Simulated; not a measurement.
# The GaP/InP superlattice along [001]: levels across the interface, part 2 of 3

Wanted: how the levels line up in the GaP/InP superlattice along [001]. Spin–orbit coupling is left out of the bands throughout.

DFT, LDA, plane-wave PAW, scalar-relativistic; PAW set soft_1.

So far: Starting point; Relaxation.

### 3. Bands by layer

The main run: states along the in-plane path, weighed by the side they lie on, with the projected DOS and the planar potential.

Input file input.yaml:

```yaml
crystal:
  lattice:
    - [4.0717860111, 0.0, 0.0]
    - [0.0, 4.0717860111, 0.0]
    - [0.0, 0.0, 21.8718069061]
  atoms:
    - { symbol: Ga, position: [0.0, 0.0, -0.0047858674] }
    - { symbol: P, position: [0.5, 0.0, 0.0527783016] }
    - { symbol: Ga, position: [0.5, 0.5, 0.1103318709] }
    - { symbol: P, position: [0.0, 0.5, 0.1679619686] }
    - { symbol: Ga, position: [0.0, 0.0, 0.2255633699] }
    - { symbol: P, position: [0.5, 0.0, 0.283139473] }
    - { symbol: Ga, position: [0.5, 0.5, 0.3408088243] }
    - { symbol: P, position: [0.0, 0.5, 0.3979709203] }
    - { symbol: In, position: [0.0, 0.0, 0.4658233208] }
    - { symbol: P, position: [0.5, 0.0, 0.5332257117] }
    - { symbol: In, position: [0.5, 0.5, 0.6006826222] }
    - { symbol: P, position: [0.0, 0.5, 0.6681925677] }
    - { symbol: In, position: [0.0, 0.0, 0.7356362912] }
    - { symbol: P, position: [0.5, 0.0, 0.8030467417] }
    - { symbol: In, position: [0.5, 0.5, 0.8703958243] }
    - { symbol: P, position: [0.0, 0.5, 0.9381793908] }
kpoints:
  mp_grid: { grid: [6, 6, 2] }
scf:
  occupations: { method: fermi_dirac, width: 0.02 }
  n_extra_bands: 19
hamiltonian:
  xc: lda
  pseudopotentials: { kind: paw, paw: { folder: soft_1 }, xc_functional: pbe }
output:
  forces: true
  stress: true
  write_potential: true
  volumetric_format: []
  dos:
    projected: true
    de: 0.05
    e_range: [-30, 12]
    nscf_kmesh: { grid: [10, 10, 2] }
    method: { smearing: { sigma: 0.1, scheme: gaussian } }
  eigenstates:
    kpoints:
      - [0.5, 0.5, 0.0]
      - [0.46428571, 0.46428571, 0.0]
      - [0.42857143, 0.42857143, 0.0]
      - [0.39285714, 0.39285714, 0.0]
      - [0.35714286, 0.35714286, 0.0]
      - [0.32142857, 0.32142857, 0.0]
      # [... 26 more points ...]
      - [0.5, 0.4, 0.0]
      - [0.5, 0.45, 0.0]
    e_range: [-8.0, 6.0]
    unfold:
      supercell_matrix: [[1, 0, 0], [0, 1, 0], [0, 0, 1]]
      layers: { axis: 3, edges: [0.11292, 0.29056, 0.6032, 0.79056] }
```

Command:

```
$ dft run input.yaml --threads 4 --pin off --max-ram 11264MiB --backend cpu --events-out ev --progress --plain --runs-dir out
```

Numbers of over 12 decimals in the logs are rounded to 6 here.

What it wrote:

```text
[...]
Crystal: 16 atoms, lattice volume = 362.622 Å³
Basis set: ecut = 420 eV, 7113 PW (Γ)
Bands: 91, of which v1, the nominal top of the filled ones, is band 72 counted from 1 (71 counted from 0)
Symmetry: 4 space group operations
[...]
k-points: 32 of 72
[...]
SCF iter   1: F=—  HF=-42470.910467 eV  |F-HF|=—  |Δ(HF+E_count)|=         —  Δρ=3.72e-2  dr2=8.16e0  ethr=3.10e-3  ⟨swp⟩=8.2  Hψ=13000  notcnv=0  defer=60
[...]
SCF iter  10: F=-42468.879804 eV  HF=-42468.879804 eV  |F-HF|=2.18e-8  |Δ(HF+E_count)|=   6.28e-8  Δρ=2.26e-6  dr2=2.25e-8  ethr=6.94e-11  ⟨swp⟩=9.8  Hψ=19183  notcnv=0
SCF 1 converged in 10 iterations: F = -42468.879804 eV  dr2 = 2.25e-8
[...]
NSCF: frozen V_eff on 72 k-points
[...]
SCF converged after 10 iterations
Free energy (F): -42468.879804 eV
[...]
Internal energy: -42468.879804 eV  (E = F + TS)
E sigma→0 (E₀):  -42468.879804 eV
Fermi energy:    7.287721 eV
[...]
--- Forces (eV/Å), atoms counted from 1 ---
  atom   1  Ga     0.00000000     0.00000000    -0.00124534
  atom   2  P      0.00000000     0.00000000     0.00995255
  atom   3  Ga     0.00000000     0.00000000     0.00524385
  atom   4  P      0.00000000     0.00000000    -0.00293667
  atom   5  Ga     0.00000000     0.00000000     0.00194296
  atom   6  P      0.00000000     0.00000000     0.00165884
  atom   7  Ga     0.00000000     0.00000000     0.00449658
  atom   8  P      0.00000000     0.00000000    -0.00762837
  atom   9  In     0.00000000     0.00000000     0.00335335
  atom  10  P      0.00000000     0.00000000     0.00115781
  atom  11  In     0.00000000     0.00000000     0.00643671
  atom  12  P      0.00000000     0.00000000    -0.00861028
  atom  13  In     0.00000000     0.00000000    -0.00606599
  atom  14  P      0.00000000     0.00000000    -0.00170026
  atom  15  In     0.00000000     0.00000000    -0.00685741
  atom  16  P      0.00000000     0.00000000     0.00079123
  max |Σ_I F_I| component: 1.05e-5 eV/Å
--- Stress (GPa, compression-positive) ---
       -3.011473       0.000000       0.000000
        0.000000      -3.005947       0.000000
        0.000000       0.000000      -0.007637
  P = ⅓ Tr σ = -2.0084 GPa (-20.084 kbar)
--- Band table (eV; the first three rows and the last of 32) ---
  k-point 0: bands = [... 68 lower, 6.2154, 6.8157, 6.8159, 6.9425, 7.6568, 7.6612, 7.7987, 8.2341, ... 15 higher]
  k-point 1: bands = [... 68 lower, 6.4732, 6.4737, 6.7361, 6.7362, 7.6489, 7.7272, 8.2537, 8.2806, ... 15 higher]
  k-point 2: bands = [... 68 lower, 6.2886, 6.4545, 6.5547, 6.7052, 8.0901, 8.4470, 8.6855, 8.7716, ... 15 higher]
  k-point 31: bands = [... 68 lower, 4.2878, 4.3320, 4.3925, 4.3928, 8.7354, 8.7555, 8.8810, 8.9051, ... 15 higher]
```

Run time: 91 s. Hardware: 4 threads of Intel Xeon Platinum 8488C (Sapphire Rapids), shared host; peak memory 1.9 GiB; 6 min of CPU time.

The column dr2 measures how far the density is from self-consistency, as an energy; F and HF (Harris–Foulkes) agree once it is small.

Numbers from this step:

```
gap on the k-mesh                              : 0.7064 eV
zero of energy                                 : valence-band maximum
share of occupied states in no projected shell : 0.0024 of the occupied states in the window
```

A(k,E), total over k along the path and E. Zero: valence-band maximum.

Ten even steps from '0' (0.0 eV⁻¹) to '9' (14.9 eV⁻¹), each cell a mean:
```
00222334562223333652000000132025300
34224535547444444310000000223400143
54234333474433332111222222034332145
23442111004534344433222224442467522
22211100000332223333342220200000222
00000000000023232111112212000000000
00000000000001220000000000000000000
00000000000001310000000000000000000
00000000022433123533110000000000000
00000002443133443233445664200000000
00000154213421321235656312463000000
00026742421136453331122488545761000
47873222134642335222223201533259964
98544212454333332544220022256632479
43422223352223331131111000000244434
00122233300220002101110000000001100
00000111021000000120110100000000000
00001111200001110002002022120000000
11332221112220002221221333323344211
33123112211111111112323222232210133
12332211000000000000001122211234421
33100000000000000000000000000000133
```
Columns: k along the path (Å⁻¹) from 0 to 2.63; rows upwards: E (eV) from -7.36 to 3.96.

A(k,E), GaP middle over k along the path and E. Zero: valence-band maximum.

Ten even steps from '_' (0.01 eV⁻¹) to '@' (3.53 eV⁻¹), each cell a mean:
```
____..::..::--++====::::..::::::::==--::____________..::..__..--::____
::--..::--==--++##--==----======--::..______________....::--____..--::
==--::::::::::..::%%==::..::..::......____________..__--==::::....--==
..::----..__________++==::::..::::--....____......------..::--++--....
......________________==::......::::----==++::::::__::__________......
________________________==--::----::::......::::::::__________________
__________________________--==--______________________________________
__________________________......______________________________________
__________________::::--::..__..::--::::______________________________
______________::==::::__::--------..::::----::::::::::________________
__________..++--..__::--....::......::--==--==--......----____________
______..++**--..--::..__::==----::::::....::--**@@@@++::::++++..______
==++++**::....::..::::--::....::==......::----::__..**::....--##**++==
++**==--::......::::--::--++**==--++====::..____......++**--....--++++
++==::..__......::**====----::--....--....________________--++------++
____::==------====____::..______::..__....____________________....____
______________..__....______________::__....__________________________
____________......________......______..____..__....__________________
__________::..____........______..::..__....__::........______________
______::--......::........______......--==----::::::::------..________
..--++==----::::..________________________..::--====----::--**##**--..
++==::..________________________________________________________::++++
```
Columns: k along the path (Å⁻¹) from 0 to 2.63; rows upwards: E (eV) from -7.36 to 3.96.

A(k,E), InP middle over k along the path and E. Zero: valence-band maximum.

Ten even steps from '0' (0.0 eV⁻¹) to '9' (3.9 eV⁻¹), each cell a mean:
```
00111211362112332440000000031014200
23123323116422222300000000112200132
43222232331333232100221121022221134
12332101002234233333212122222355311
22111100000011211111011000000000222
00000000000001010000000000000000000
00000000000000000000000000000000000
00000000000001210000000000000000000
00000000001333123322110000000000000
00000001233022322121224564100000000
00000123202311111124544202552000000
00014531211024343331110132234441000
25642112134542234100002100113246752
96333223442100000222210012122532359
11221222120001110010100000000002101
00000010100110001101110000000000000
00000100011000000010110100000000000
00002101100000100001001022231000000
12342321111110001110232344334555321
44211001000000000000101100000000244
00000000000000000000000000000000000
00000000000000000000000000000000000
```
Columns: k along the path (Å⁻¹) from 0 to 2.63; rows upwards: E (eV) from -7.36 to 3.96.

Peaks of A(k,E) at the labelled points: for each region the eleven nearest the zero at most, each over 6 % of that point's highest, less those above the energy where the solved bands run out; weight and spread sum the levels within three half widths or 0.3 eV, so near peaks share levels. Peaks of the spectral function, the first 40 of 82 rows:

| point | weight on | E (eV) | A (1/eV) | weight near the peak | rms spread of levels (eV) |
| --- | --- | --- | --- | --- | --- |
| M | total | -3.45 | 16.22 | 4 | 0.044 |
| M | total | -3.39 | 16.56 | 4 | 0.044 |
| M | total | -2.95 | 41.14 | 8 | 0.026 |
| M | total | -2.49 | 21.54 | 4 | 0.023 |
| M | total | 1.55 | 12.52 | 2 | 0.001 |
| M | total | 1.99 | 13.02 | 2 | 0.001 |
| M | total | 2.69 | 21.44 | 4 | 0.026 |
| M | total | 3.03 | 19.3 | 5 | 0.124 |
| M | GaP middle | -3.45 | 5.5 | 1.373 | 0.044 |
| M | GaP middle | -3.39 | 5.462 | 1.373 | 0.044 |
| M | GaP middle | -2.93 | 4.702 | 0.879 | 0.026 |
| M | GaP middle | -2.47 | 4.598 | 0.841 | 0.022 |
| M | GaP middle | 1.57 | 1.737 | 0.276 | 0.001 |
| M | GaP middle | 1.99 | 2.103 | 0.323 | 0.001 |
| M | GaP middle | 2.71 | 4.048 | 0.852 | 0.107 |
| M | GaP middle | 3.05 | 3.29 | 0.661 | 0.03 |
| M | InP middle | -3.45 | 0.881 | 0.201 | 0.044 |
| M | InP middle | -3.39 | 0.99 | 0.201 | 0.044 |
| M | InP middle | -2.93 | 11.52 | 1.965 | 0.015 |
| M | InP middle | -2.49 | 3.373 | 0.599 | 0.023 |
| M | InP middle | 1.57 | 2.844 | 0.455 | 0.001 |
| M | InP middle | 1.99 | 2.598 | 0.399 | 0.001 |
| M | InP middle | 2.71 | 3.994 | 0.935 | 0.131 |
| M | InP middle | 3.01 | 4.124 | 0.963 | 0.114 |
| Γ | total | -1.87 | 14.61 | 6 | 0.091 |
| Γ | total | -1.69 | 20.72 | 6 | 0.091 |
| Γ | total | -0.85 | 14.2 | 4 | 0.069 |
| Γ | total | -0.73 | 14.37 | 4 | 0.069 |
| Γ | total | -0.13 | 13.49 | 3 | 0.06 |
| Γ | total | -0.01 | 8.253 | 3 | 0.06 |
| Γ | total | 0.73 | 13.43 | 3 | 0.066 |
| Γ | total | 0.85 | 8.06 | 3 | 0.066 |
| Γ | total | 1.31 | 8.635 | 2 | 0.04 |
| Γ | total | 1.37 | 8.672 | 2 | 0.04 |
| Γ | total | 1.89 | 10.54 | 2 | 0.026 |
| Γ | GaP middle | -1.87 | 2.681 | 0.993 | 0.096 |
| Γ | GaP middle | -1.67 | 3.23 | 0.993 | 0.096 |
| Γ | GaP middle | -0.85 | 3.662 | 0.775 | 0.062 |
| Γ | GaP middle | -0.73 | 1.837 | 0.775 | 0.062 |
| Γ | GaP middle | -0.11 | 1.522 | 0.389 | 0.063 |

The DOS has structure finer than the step of the table below, so its rows give means over 0.5 eV, whole bins alone (the curve runs from -16.7 to 3.77 eV). Peaks (eV: height): total -14.83: 161, -14.13: 116; P 3p -2.93: 7.13, -2.23: 9.08, -1.43: 9.01, -1.13: 7.23; P 3s -14.43: 1.60, -9.83: 6.26, 2.47: 1.64; Ga 4p -3.43: 1.80, -2.93: 1.82, -2.53: 1.83, -2.23: 1.85; In 5p -9.53: 1.56, -2.93: 1.71, -2.53: 1.94, 2.47: 2.43.

The DOS by E, zero at the valence-band maximum; means over each step; 7 of 9 lines; values in states/eV/cell:

| E (eV) | total | P 3p | P 3s | Ga 4p | In 5p | Ga 4s | In 5s |
| --- | --- | --- | --- | --- | --- | --- | --- |
| -15.5 | 3.9e-4 | 0 | 8.3e-6 | 0 | 0 | 0 | 0 |
| -15.0 | 56.5 | 0.148 | 0.329 | 0.0676 | 0.00993 | 0.0150 | 0.00262 |
| -14.5 | 55.6 | 0.302 | 0.719 | 0.0225 | 0.129 | 0.00817 | 0.0293 |
| -14.0 | 47.9 | 0.284 | 0.0613 | 0.00810 | 0.0223 | 0.00192 | 0.00409 |
| -13.5 | 0.00143 | 0 | 0 | 0 | 0 | 0 | 0 |
| -13.0 | 0 | 0 | 0 | 0 | 0 | 0 | 0 |
| -12.5 | 0.123 | 0.00179 | 0.0612 | 0.00660 | 0.00256 | 0.0459 | 0.00392 |
| -12.0 | 1.12 | 0.0310 | 0.531 | 0.124 | 0.0312 | 0.323 | 0.0632 |
| -11.5 | 2.56 | 0.0964 | 1.19 | 0.343 | 0.146 | 0.448 | 0.274 |
| -11.0 | 4.07 | 0.173 | 1.94 | 0.562 | 0.353 | 0.520 | 0.403 |
| -10.5 | 6.48 | 0.253 | 3.31 | 0.920 | 0.618 | 0.652 | 0.483 |
| -10.0 | 9.31 | 0.256 | 5.21 | 1.27 | 1.07 | 0.463 | 0.618 |
| -9.5 | 7.58 | 0.109 | 4.60 | 0.705 | 1.33 | 0.105 | 0.296 |
| -9.0 | 0.757 | 0.00391 | 0.481 | 0.0291 | 0.181 | 0.00212 | 0.0107 |
| -8.5 | 0 | 0 | 0 | 0 | 0 | 0 | 0 |
| -8.0 | 0 | 0 | 0 | 0 | 0 | 0 | 0 |
| -7.5 | 0.00200 | 9.4e-4 | 0 | 2.1e-6 | 0 | 0.00103 | 0 |
| -7.0 | 1.03 | 0.466 | 0.0227 | 0.0157 | 0.00291 | 0.512 | 0.00282 |
| -6.5 | 5.62 | 2.47 | 0.289 | 0.456 | 0.0905 | 2.11 | 0.151 |
| -6.0 | 7.85 | 3.53 | 0.416 | 0.383 | 0.298 | 1.37 | 1.76 |
| -5.5 | 6.79 | 3.08 | 0.551 | 0.242 | 0.403 | 0.541 | 1.88 |
| -5.0 | 3.29 | 1.50 | 0.421 | 0.152 | 0.185 | 0.327 | 0.653 |
| -4.5 | 2.49 | 1.16 | 0.380 | 0.117 | 0.124 | 0.238 | 0.434 |
| -4.0 | 3.75 | 2.03 | 0.286 | 0.763 | 0.190 | 0.191 | 0.239 |
| -3.5 | 8.65 | 5.06 | 0.311 | 1.61 | 1.08 | 0.227 | 0.256 |
| -3.0 | 9.64 | 5.89 | 0.251 | 1.52 | 1.42 | 0.206 | 0.229 |
| -2.5 | 12.1 | 7.79 | 0.287 | 1.68 | 1.71 | 0.189 | 0.264 |
| -2.0 | 12.2 | 8.36 | 0.163 | 1.63 | 1.62 | 0.121 | 0.151 |
| -1.5 | 10.9 | 7.81 | 0.143 | 1.13 | 1.39 | 0.0883 | 0.124 |
| -1.0 | 7.85 | 6.00 | 0.0704 | 0.679 | 0.870 | 0.0438 | 0.0552 |
| -0.5 | 3.35 | 2.72 | 0.0245 | 0.215 | 0.291 | 0.0133 | 0.0149 |
| 0.0 | 0.587 | 0.510 | 0.00237 | 0.0194 | 0.0398 | 0.00108 | 8.2e-4 |
| 0.5 | 0.0513 | 0.0115 | 0.00651 | 0.0122 | 0.00105 | 0.0140 | 0.00203 |
| 1.0 | 0.778 | 0.152 | 0.121 | 0.209 | 0.0284 | 0.180 | 0.0305 |
| 1.5 | 3.12 | 0.636 | 0.528 | 0.690 | 0.275 | 0.571 | 0.195 |
| 2.0 | 8.22 | 1.79 | 1.32 | 1.37 | 1.18 | 1.09 | 0.769 |
| 2.5 | 11.4 | 2.81 | 1.49 | 1.37 | 2.00 | 0.947 | 1.58 |
| 3.0 | 10.2 | 2.86 | 1.15 | 1.32 | 1.40 | 0.927 | 1.27 |
| 3.5 | 7.31 | 1.86 | 0.691 | 1.45 | 1.22 | 0.513 | 0.609 |

Simulated valence spectra by photon energy, shown to 13 eV, since a deeper line would dwarf them at some energies; the 100 % can be that line's tail at the edge; this run's widths, added to any smearing of the DOS itself: Gaussian 0.15 eV, Lorentzian 0.05 eV. Intensity against binding energy, zero at the valence-band maximum; values in % of the maximum within 13 eV:

| binding energy (eV) | 21.2 eV | 100 eV | 150 eV | 1486.7 eV | 9251.7 eV |
| --- | --- | --- | --- | --- | --- |
| -1.0 | 0.299 | 0.415 | 0.429 | 0.192 | 0.100 |
| -0.5 | 0.514 | 0.662 | 0.674 | 0.269 | 0.139 |
| 0.0 | 4.53 | 5.54 | 5.47 | 1.49 | 0.538 |
| 0.5 | 25.8 | 29.9 | 29.5 | 8.22 | 3.29 |
| 1.0 | 64.0 | 70.0 | 69.3 | 20.7 | 9.94 |
| 1.5 | 89.1 | 93.7 | 93.0 | 30.1 | 17.0 |
| 2.0 | 94.5 | 94.8 | 94.7 | 31.5 | 18.7 |
| 2.5 | 94.8 | 94.7 | 94.8 | 35.4 | 26.1 |
| 3.0 | 73.5 | 71.3 | 71.8 | 28.6 | 22.4 |
| 3.5 | 65.8 | 64.3 | 64.9 | 27.6 | 23.2 |
| 4.0 | 24.1 | 27.8 | 28.2 | 14.4 | 15.4 |
| 4.5 | 12.4 | 20.3 | 20.5 | 13.7 | 19.9 |
| 5.0 | 15.9 | 25.8 | 26.2 | 17.9 | 28.0 |
| 5.5 | 28.1 | 44.4 | 45.1 | 31.6 | 56.2 |
| 6.0 | 33.1 | 52.6 | 53.9 | 38.2 | 69.6 |
| 6.5 | 28.2 | 45.0 | 46.2 | 33.1 | 53.2 |
| 7.0 | 4.21 | 8.13 | 8.37 | 6.21 | 10.3 |
| 7.5 | 0.407 | 1.10 | 1.18 | 0.909 | 0.842 |
| 8.0 | 0.296 | 1.03 | 1.11 | 0.918 | 0.675 |
| 8.5 | 0.347 | 1.32 | 1.40 | 1.27 | 0.913 |
| 9.0 | 1.68 | 5.00 | 4.92 | 5.64 | 4.71 |
| 9.5 | 26.4 | 71.1 | 69.9 | 81.5 | 75.3 |
| 10.0 | 30.1 | 82.4 | 84.5 | 91.5 | 94.1 |
| 10.5 | 20.7 | 56.8 | 59.6 | 62.5 | 69.6 |
| 11.0 | 12.2 | 35.1 | 36.9 | 39.3 | 46.4 |
| 11.5 | - | 22.2 | 23.5 | 25.1 | 30.5 |
| 12.0 | - | 12.7 | 13.4 | 14.3 | 15.7 |
| 12.5 | - | 5.62 | 5.71 | 6.08 | 2.24 |

Maxima picked by a test of local sharpness, so broad peaks and shoulders can be missing; peaks within 0.45 eV of a curve's cut are left out. Valence peaks, by row, the first 40 of 61 rows:

| photon energy (eV) | binding energy (eV) | height (% of the maximum within 13 eV) | main shell | its share (%) |
| --- | --- | --- | --- | --- |
| 21.2 | 9.854 | 33.16 | Ga 4p | 31.86 |
| 21.2 | 6.404 | 35.55 | P 3p | 77.42 |
| 21.2 | 5.754 | 45.77 | P 3p | 81.58 |
| 21.2 | 4.704 | 14.94 | P 3p | 77.49 |
| 21.2 | 4.404 | 12.91 | P 3p | 76.71 |
| 21.2 | 3.354 | 73.51 | P 3p | 65.35 |
| 21.2 | 2.904 | 79.66 | P 3p | 66.87 |
| 21.2 | 2.504 | 95.45 | P 3p | 69.34 |
| 21.2 | 2.204 | 100 | P 3p | 70.79 |
| 21.2 | 1.504 | 90.32 | P 3p | 75.36 |
| 21.2 | 1.104 | 70.69 | P 3p | 78.49 |
| 100 | 14.8 | 5867 | Ga 3d | 99.44 |
| 100 | 14.2 | 1649 | In 4d | 95.92 |
| 100 | 9.854 | 89.88 | P 3s | 77.86 |
| 100 | 6.404 | 55.96 | P 3p | 63.79 |
| 100 | 5.754 | 70.53 | P 3p | 68.67 |
| 100 | 4.704 | 24.79 | P 3p | 60.57 |
| 100 | 4.404 | 20.89 | P 3p | 61.47 |
| 100 | 3.354 | 72.34 | P 3p | 86.11 |
| 100 | 2.904 | 77.31 | P 3p | 89.36 |
| 100 | 2.504 | 95.28 | P 3p | 90.09 |
| 100 | 2.204 | 100 | P 3p | 91.81 |
| 100 | 1.504 | 95.02 | P 3p | 92.9 |
| 100 | 1.104 | 76.8 | P 3p | 93.69 |
| 150 | 14.8 | 9294 | Ga 3d | 99.89 |
| 150 | 9.854 | 91.58 | P 3s | 77.9 |
| 150 | 6.404 | 57.45 | P 3p | 61.08 |
| 150 | 5.754 | 71.95 | P 3p | 66.17 |
| 150 | 4.704 | 25.07 | P 3p | 58.89 |
| 150 | 4.404 | 21.06 | P 3p | 59.93 |
| 150 | 3.354 | 72.99 | P 3p | 83.9 |
| 150 | 2.904 | 77.75 | P 3p | 87.35 |
| 150 | 2.504 | 95.44 | P 3p | 88.42 |
| 150 | 2.204 | 100 | P 3p | 90.25 |
| 150 | 1.504 | 94.32 | P 3p | 92 |
| 150 | 1.104 | 76.01 | P 3p | 93.06 |
| 1487 | 14.8 | 1955 | Ga 3d | 96.88 |
| 1487 | 14.2 | 3661 | In 4d | 99.36 |
| 1487 | 9.854 | 100 | P 3s | 68.16 |
| 1487 | 6.404 | 41.01 | Ga 4s | 60.4 |

From the valence-band maximum. Table of planar mean, electrostatic potential by z:

| z (Å) | planar mean, electrostatic potential (eV) |
| --- | --- |
| 0.0 | 2.24 |
| 0.5 | -1.94 |
| 1.0 | -4.37 |
| 1.5 | -3.99 |
| 2.0 | 0.0227 |
| 2.5 | 2.26 |
| 3.0 | -1.75 |
| 3.5 | -4.34 |
| 4.0 | -4.03 |
| 4.5 | -0.160 |
| 5.0 | 2.28 |
| 5.5 | -1.56 |
| 6.0 | -4.31 |
| 6.5 | -4.08 |
| 7.0 | -0.351 |
| 7.5 | 2.31 |
| 8.0 | -1.37 |
| 8.5 | -4.17 |
| 9.0 | -3.68 |
| 9.5 | -2.73 |
| 10.0 | -4.41 |
| 10.5 | -4.10 |
| 11.0 | -2.63 |
| 11.5 | -3.91 |
| 12.0 | -3.43 |
| 12.5 | -2.88 |
| 13.0 | -4.50 |
| 13.5 | -3.91 |
| 14.0 | -2.60 |
| 14.5 | -3.97 |
| 15.0 | -3.26 |
| 15.5 | -3.03 |
| 16.0 | -4.56 |
| 16.5 | -3.75 |
| 17.0 | -2.75 |
| 17.5 | -4.05 |
| 18.0 | -3.11 |
| 18.5 | -3.25 |
| 19.0 | -4.60 |
| 19.5 | -3.55 |
| 20.0 | -2.87 |
| 20.5 | -4.26 |
| 21.0 | -3.40 |
| 21.5 | 1.27 |

(Continued in part 3 of 3.)

[Logs are printed without paths, hosts, clocks, repeated set-up lines and the standing remarks that a program may print on its own settings, such as how far it seeks lower states.]

[Hosts, paths, dates, database ids (printed as entryN), source tags and the programs' standing remarks are cut or masked in the printed files.]

[Maps of the electrostatic potential energy from the program leave out the sawtooth potential of an applied field or a dipole correction, so their vacuum need not be flat; work functions include it.]
